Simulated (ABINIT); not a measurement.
# AlN (P6_3mc): G0W0 in ABINIT against the plane-wave cutoff

How does the gap of AlN (P6_3mc) converge in the plane-wave cutoff?

Program: ABINIT 10.8.3. Level of theory: LDA and many-body steps on it, plane waves. Results are calculated unless marked as measured.

This is a report of a sequence of runs, with most program output left out.

The database entry behind the starting cell differs from later determinations by our own check (inner coordinate u about 0.002 short), so it need not match the best structure at ambient conditions.

## 1. The starting structure

The structure is hexagonal, space group P6_3mc (No. 186). The conventional cell has a = 3.113 Å, b = 3.113 Å, c = 4.981 Å, α = 90.00°, β = 90.00°, γ = 120.00°. Al has 4 N at 1.89 Å nearest. N has 4 Al at 1.89 Å nearest. Farther neighbours and most contacts between anions are not listed.

The cell and positions come from the Crystallography Open Database and are kept as given unless a step says otherwise.

## 2. Empty states on the mesh, 3×3×2 mesh, 140 bands

This step: ABINIT 10.8.3; DFT, LDA, plane waves, norm-conserving pseudopotentials.

The sums over transitions need many empty states on a uniform mesh; this step solves for them.

The input, run.abi:

```
acell 3*1.0 Angstrom
rprim 
  3.113000000011 -0.000000000003 0.000000000000
  -1.556500000003 2.695937081992 0.000000000000
  0.000000000000 0.000000000000 4.981000000000
ntypat 2
znucl 13 7
natom 4
typat 1 1 2 2
xred 
  0.333333333333 0.666666666667 0.000000000000
  0.666666666667 0.333333333333 0.500000000000
  0.333333333333 0.666666666667 0.380000000000
  0.666666666667 0.333333333333 0.880000000000
pp_dirpath "pseudos"
pseudos "Al.upf, N.upf"
ecut 36
ngkpt 3 3 2
nshiftk 1
shiftk 0 0 0
kptopt 1
chksymbreak 0
irdden 1
istwfk *1
nband 140
prtvol 0
optdriver 6
gwr_task "HDIAGO"
paral_kgb 0
occopt 1
indata_prefix "in"
outdata_prefix "out"
tmpdata_prefix "tmp"
```

Run with:

```bash
$ OMP_NUM_THREADS=1 mpirun -n 4 abinit run.abi > log
```

Run time: 35 s. Hardware: 4 MPI ranks of Arm Neoverse V1, shared host; peak memory 2 GiB.

Numbers from this step:

| Item | Value |
| --- | --- |
| gap | 4.255 eV |
| k of the valence top | 0, 0, 0 |
| k of the conduction bottom | 0, 0, 0 |
| least direct gap | 4.255 eV |
| k points computed | 6 |
| lowest point of the top converged band, above the valence top | 105.1092 eV |

On this mesh the gap is 4.255 eV.

The density comes from a self-consistent run that is not shown.

## 3. Empty states on the mesh, 3×3×2 mesh, 47 bands

run.abi, as its differences from that of step 2:

```diff
@@ -16,3 +16,3 @@
 pseudos "Al.upf, N.upf"
-ecut 36
+ecut 22
 ngkpt 3 3 2
@@ -24,3 +24,3 @@
 istwfk *1
-nband 140
+nband 47
 prtvol 0
```

Run time: 6.9 s. Hardware: 4 MPI ranks; peak memory 0.64 GiB.

Numbers from this step:

| Property | Result |
| --- | --- |
| gap | 4.191 eV |
| k of the valence top | 0, 0, 0 |
| k of the conduction bottom | 0, 0, 0 |
| least direct gap | 4.191 eV |
| k points computed | 6 |
| lowest point of the top converged band, above the valence top | 38.45 eV |

On this mesh the gap is 4.191 eV.

## 4. Empty states on the mesh, 3×3×2 mesh, 43 bands

run.abi, as its differences from that of step 3:

```diff
@@ -16,3 +16,3 @@
 pseudos "Al.upf, N.upf"
-ecut 22
+ecut 29
 ngkpt 3 3 2
@@ -22,10 +22,10 @@
 chksymbreak 0
+iscf -2
 irdden 1
 istwfk *1
-nband 47
+nband 43
+nbdbuf 4
+tolwfr 1e-09
+nstep 60
 prtvol 0
-optdriver 6
-gwr_task "HDIAGO"
-paral_kgb 0
-occopt 1
 indata_prefix "in"
```

Run time: 5.3 s. Hardware: 4 MPI ranks; peak memory 0.24 GiB; 21 s of CPU time.

This step gave:

```yaml
gap: 4.246 eV
k_of_the_valence_top: 0, 0, 0
k_of_the_conduction_bottom: 0, 0, 0
least_direct_gap: 4.246 eV
k_points_computed: 6
lowest_point_of_the_top_converged_band_above_the_valence_top: 38.43 eV
```

On this mesh the gap is 4.246 eV.

## 5. Empty states on the mesh, 3×3×2 mesh, 43 bands

run.abi, as its differences from that of step 4:

```diff
@@ -16,3 +16,3 @@
 pseudos "Al.upf, N.upf"
-ecut 29
+ecut 45
 ngkpt 3 3 2
```

Run time: 7.9 s. Hardware: 4 MPI ranks; peak memory 0.26 GiB.

This step gave:

| Quantity | Value |
| --- | --- |
| gap | 4.255 eV |
| k of the valence top | 0, 0, 0 |
| k of the conduction bottom | 0, 0, 0 |
| least direct gap | 4.255 eV |
| k points computed | 6 |
| lowest point of the top converged band, above the valence top | 38.43 eV |

On this mesh the gap is 4.255 eV.

## 6. Screening, 3×3×2 mesh, 39 bands, screening to 130.6 eV

The RPA dielectric matrix is built and inverted for each q.

This step: RPA screening on LDA, plane waves, norm-conserving pseudopotentials.

run.abi, as its differences from that of step 5:

```diff
@@ -16,3 +16,3 @@
 pseudos "Al.upf, N.upf"
-ecut 45
+ecut 22
 ngkpt 3 3 2
@@ -22,10 +22,11 @@
 chksymbreak 0
-iscf -2
-irdden 1
 istwfk *1
-nband 43
-nbdbuf 4
-tolwfr 1e-09
-nstep 60
-prtvol 0
+occopt 1
+irdwfk 1
+optdriver 3
+nband 39
+ecuteps 4.8
+inclvkb 2
+awtr 1
+symchi 1
 indata_prefix "in"
```

It took 2.7 s on 4 MPI ranks; peak memory 0.08 GiB.

This step gave:

```yaml
eps_infinity_with_local_fields_on_this_mesh_along_the_program_s_q_direction: 5.072
the_same_without_local_fields: 5.539
plasma_frequency: 22.97 eV
plane_waves_in_the_screening_matrix: 135
```

Local fields lower ε∞ by 8 %. On a Γ-centred mesh this coarse the value itself is usually too large, while a short band sum pulls it down.

## 7. 22 Ha

This step: G0W0 on LDA, plane waves, norm-conserving pseudopotentials.

run.abi, as its differences from that of step 6:

```diff
@@ -25,8 +25,15 @@
 irdwfk 1
-optdriver 3
+optdriver 4
 nband 39
+gwcalctyp 0
+ecutsigx 22
+symsigma 1
+nkptgw 1
+kptgw 
+  0.0000000000 0.0000000000 0.0000000000
+bdgw 
+  6 10
 ecuteps 4.8
-inclvkb 2
-awtr 1
-symchi 1
+irdscr 1
+ppmodel 1
 indata_prefix "in"
```

Run time: 2.3 s. Hardware: 4 MPI ranks; peak memory 0.08 GiB; 8.9 s of CPU time.

Numbers from this step:

| Quantity | Value |
| --- | --- |
| G0W0 gap on the points computed | 5.500 eV |
| starting gap on the mesh | 4.191 eV |
| k of the valence top | 0, 0, 0 |
| k of the conduction bottom | 0, 0, 0 |
| Z at the valence top | 0.795 |
| Z at the conduction bottom | 0.819 |
| least direct G0W0 gap on the computed points | 5.500 eV |

## 8. Screening, 3×3×2 mesh, 39 bands, screening to 130.6 eV

This step: RPA screening on LDA, plane waves, norm-conserving pseudopotentials.

run.abi, as its differences from that of step 7:

```diff
@@ -16,3 +16,3 @@
 pseudos "Al.upf, N.upf"
-ecut 22
+ecut 29
 ngkpt 3 3 2
@@ -25,15 +25,8 @@
 irdwfk 1
-optdriver 4
+optdriver 3
 nband 39
-gwcalctyp 0
-ecutsigx 22
-symsigma 1
-nkptgw 1
-kptgw 
-  0.0000000000 0.0000000000 0.0000000000
-bdgw 
-  6 10
 ecuteps 4.8
-irdscr 1
-ppmodel 1
+inclvkb 2
+awtr 1
+symchi 1
 indata_prefix "in"
```

Elapsed: 3 s, on 4 MPI ranks; peak memory 0.09 GiB; 12 s of CPU time.

Numbers from this step:

```
ε∞ with local fields, on this mesh, along the program's q direction : 5.006
the same without local fields                                       : 5.465
plasma frequency                                                    : 22.97 eV
plane waves in the screening matrix                                 : 135
```

## 9. 29 Ha

The self-energy is evaluated for the states that the input lists, and the levels follow from it, in one-shot runs by the linearised quasiparticle equation.

This step: G0W0 on LDA, plane waves, norm-conserving pseudopotentials.

run.abi, as its differences from that of step 8:

```diff
@@ -25,8 +25,15 @@
 irdwfk 1
-optdriver 3
+optdriver 4
 nband 39
+gwcalctyp 0
+ecutsigx 29
+symsigma 1
+nkptgw 1
+kptgw 
+  0.0000000000 0.0000000000 0.0000000000
+bdgw 
+  6 10
 ecuteps 4.8
-inclvkb 2
-awtr 1
-symchi 1
+irdscr 1
+ppmodel 1
 indata_prefix "in"
```

The job ended after 2.4 s (4 MPI ranks; peak memory 0.09 GiB; 9.2 s of CPU time).

Numbers from this step:

```
G0W0 gap on the points computed              : 5.564 eV
starting gap on the mesh                     : 4.246 eV
k of the valence top                         : 0, 0, 0
k of the conduction bottom                   : 0, 0, 0
Z at the valence top                         : 0.794
Z at the conduction bottom                   : 0.819
least direct G0W0 gap on the computed points : 5.564 eV
```

The gap on the mesh goes from 4.25 eV to 5.56 eV, a correction of +1.32 eV.

## 10. Screening, 3×3×2 mesh, 39 bands, screening to 130.6 eV

This step: RPA screening on LDA, plane waves, norm-conserving pseudopotentials.

run.abi, as its differences from that of step 9:

```diff
@@ -16,3 +16,3 @@
 pseudos "Al.upf, N.upf"
-ecut 29
+ecut 36
 ngkpt 3 3 2
@@ -25,15 +25,8 @@
 irdwfk 1
-optdriver 4
+optdriver 3
 nband 39
-gwcalctyp 0
-ecutsigx 29
-symsigma 1
-nkptgw 1
-kptgw 
-  0.0000000000 0.0000000000 0.0000000000
-bdgw 
-  6 10
 ecuteps 4.8
-irdscr 1
-ppmodel 1
+inclvkb 2
+awtr 1
+symchi 1
 indata_prefix "in"
```

Run time: 3.6 s. Hardware: 4 MPI ranks; peak memory 0.39 GiB.

Numbers from this step:

```
ε∞ with local fields, on this mesh, along the program's q direction : 4.995
the same without local fields                                       : 5.453
plasma frequency                                                    : 22.97 eV
plane waves in the screening matrix                                 : 135
```

## 11. 36 Ha

This step: G0W0 on LDA, plane waves, norm-conserving pseudopotentials.

run.abi, as its differences from that of step 10:

```diff
@@ -25,8 +25,15 @@
 irdwfk 1
-optdriver 3
+optdriver 4
 nband 39
+gwcalctyp 0
+ecutsigx 36
+symsigma 1
+nkptgw 1
+kptgw 
+  0.0000000000 0.0000000000 0.0000000000
+bdgw 
+  6 10
 ecuteps 4.8
-inclvkb 2
-awtr 1
-symchi 1
+irdscr 1
+ppmodel 1
 indata_prefix "in"
```

It took 2.5 s on 4 MPI ranks; peak memory 0.1 GiB; 9.8 s of CPU time.

This step gave:

| Property | Result |
| --- | --- |
| G0W0 gap on the points computed | 5.576 eV |
| starting gap on the mesh | 4.255 eV |
| k of the valence top | 0, 0, 0 |
| k of the conduction bottom | 0, 0, 0 |
| least direct G0W0 gap on the computed points | 5.576 eV |

Against the run before, the gap moves by +0.012 eV.

## 12. Screening, 3×3×2 mesh, 39 bands, screening to 130.6 eV

This step: RPA screening on LDA, plane waves, norm-conserving pseudopotentials.

run.abi, as its differences from that of step 11:

```diff
@@ -16,3 +16,3 @@
 pseudos "Al.upf, N.upf"
-ecut 36
+ecut 45
 ngkpt 3 3 2
@@ -25,15 +25,8 @@
 irdwfk 1
-optdriver 4
+optdriver 3
 nband 39
-gwcalctyp 0
-ecutsigx 36
-symsigma 1
-nkptgw 1
-kptgw 
-  0.0000000000 0.0000000000 0.0000000000
-bdgw 
-  6 10
 ecuteps 4.8
-irdscr 1
-ppmodel 1
+inclvkb 2
+awtr 1
+symchi 1
 indata_prefix "in"
```

Elapsed: 4.4 s, on 4 MPI ranks; peak memory 0.52 GiB; 17 s of CPU time.

Numbers from this step:

| Item | Value |
| --- | --- |
| ε∞ with local fields, on this mesh, along the program's q direction | 4.995 |
| the same without local fields | 5.452 |
| plasma frequency | 22.97 eV |
| plane waves in the screening matrix | 135 |

## 13. 45 Ha

This step: G0W0 on LDA, plane waves, norm-conserving pseudopotentials.

run.abi, as its differences from that of step 12:

```diff
@@ -25,8 +25,15 @@
 irdwfk 1
-optdriver 3
+optdriver 4
 nband 39
+gwcalctyp 0
+ecutsigx 45
+symsigma 1
+nkptgw 1
+kptgw 
+  0.0000000000 0.0000000000 0.0000000000
+bdgw 
+  6 10
 ecuteps 4.8
-inclvkb 2
-awtr 1
-symchi 1
+irdscr 1
+ppmodel 1
 indata_prefix "in"
```

Run time: 2.6 s. Hardware: 4 MPI ranks; peak memory 0.11 GiB.

Numbers from this step:

| Property | Result |
| --- | --- |
| G0W0 gap on the points computed | 5.578 eV |
| starting gap on the mesh | 4.255 eV |
| k of the valence top | 0, 0, 0 |
| k of the conduction bottom | 0, 0, 0 |
| least direct G0W0 gap on the computed points | 5.578 eV |

Against the run before, the gap moves by +0.002 eV.

## 14. Side by side

Times are wall times on 4 MPI ranks of Arm Neoverse V1, shared host, good to a factor of about two. A run's time includes the screening step that it read.

```
  run   mesh  bands  screening cutoff (eV)  DFT gap (eV)  gap on the mesh (eV)  direct (eV)  ε∞ used   time
22 Ha  3×3×2     39                  130.6         4.191                 5.500        5.500     5.07    5 s
29 Ha  3×3×2     39                  130.6         4.246                 5.564        5.564     5.01  5.4 s
36 Ha  3×3×2     39                  130.6         4.255                 5.576        5.576     5.00  6.1 s
45 Ha  3×3×2     39                  130.6         4.255                 5.578        5.578     4.99    7 s
```

## 15. Results

| Item | Value |
| --- | --- |
| 22 Ha | 5.500 eV |
| 29 Ha | 5.564 eV |
| 36 Ha | 5.576 eV |
| 45 Ha | 5.578 eV |
| known limits | not at the basis limit; coarse k mesh |

**Reading.** The setting moved: plane-wave cutoff. From 22 Ha to 45 Ha the gap moves by +0.08 eV. It holds to 0.03 eV from 29 Ha on. Bands and screening cutoff are coupled, so a series along one setting does not show full convergence. Bands and cutoff are finite, so the gap is not at the basis limit. The miss can reach some tenths of an eV and take either sign; the mesh is an error of its own. In the G0W0 runs levels were corrected at 1 k point alone, so a gap called «on the mesh» is the least over those, and an edge elsewhere would be missed. The 3×3×2 mesh is coarse for this cell, which bears on the long-range parts of exchange and screening.

[Paths, hosts, dates, memory and timing lines, banners, echoed tables and standing remarks are left out of the program output.]

[Logs are printed without paths, hosts, clocks, repeated set-up lines and the standing remarks that a program may print on its own settings, such as how far it seeks lower states.]

[Runs of the session that timed out or met a known fault of the program may be left out.]

[Hosts, paths, dates, database ids (printed as entryN), source tags and the programs' standing remarks are cut or masked in the printed files.]

[G0W0 gaps are taken among the corrected bands and points alone; a level outside them can change the order at an edge.]

[Where the unnamed code stands beside ABINIT at settings called matched, ABINIT's density can come from a denser mesh and the files from another edition; pairs whose starting gaps differed by over 0.03 eV were left out, so agreement reads better than it is.]
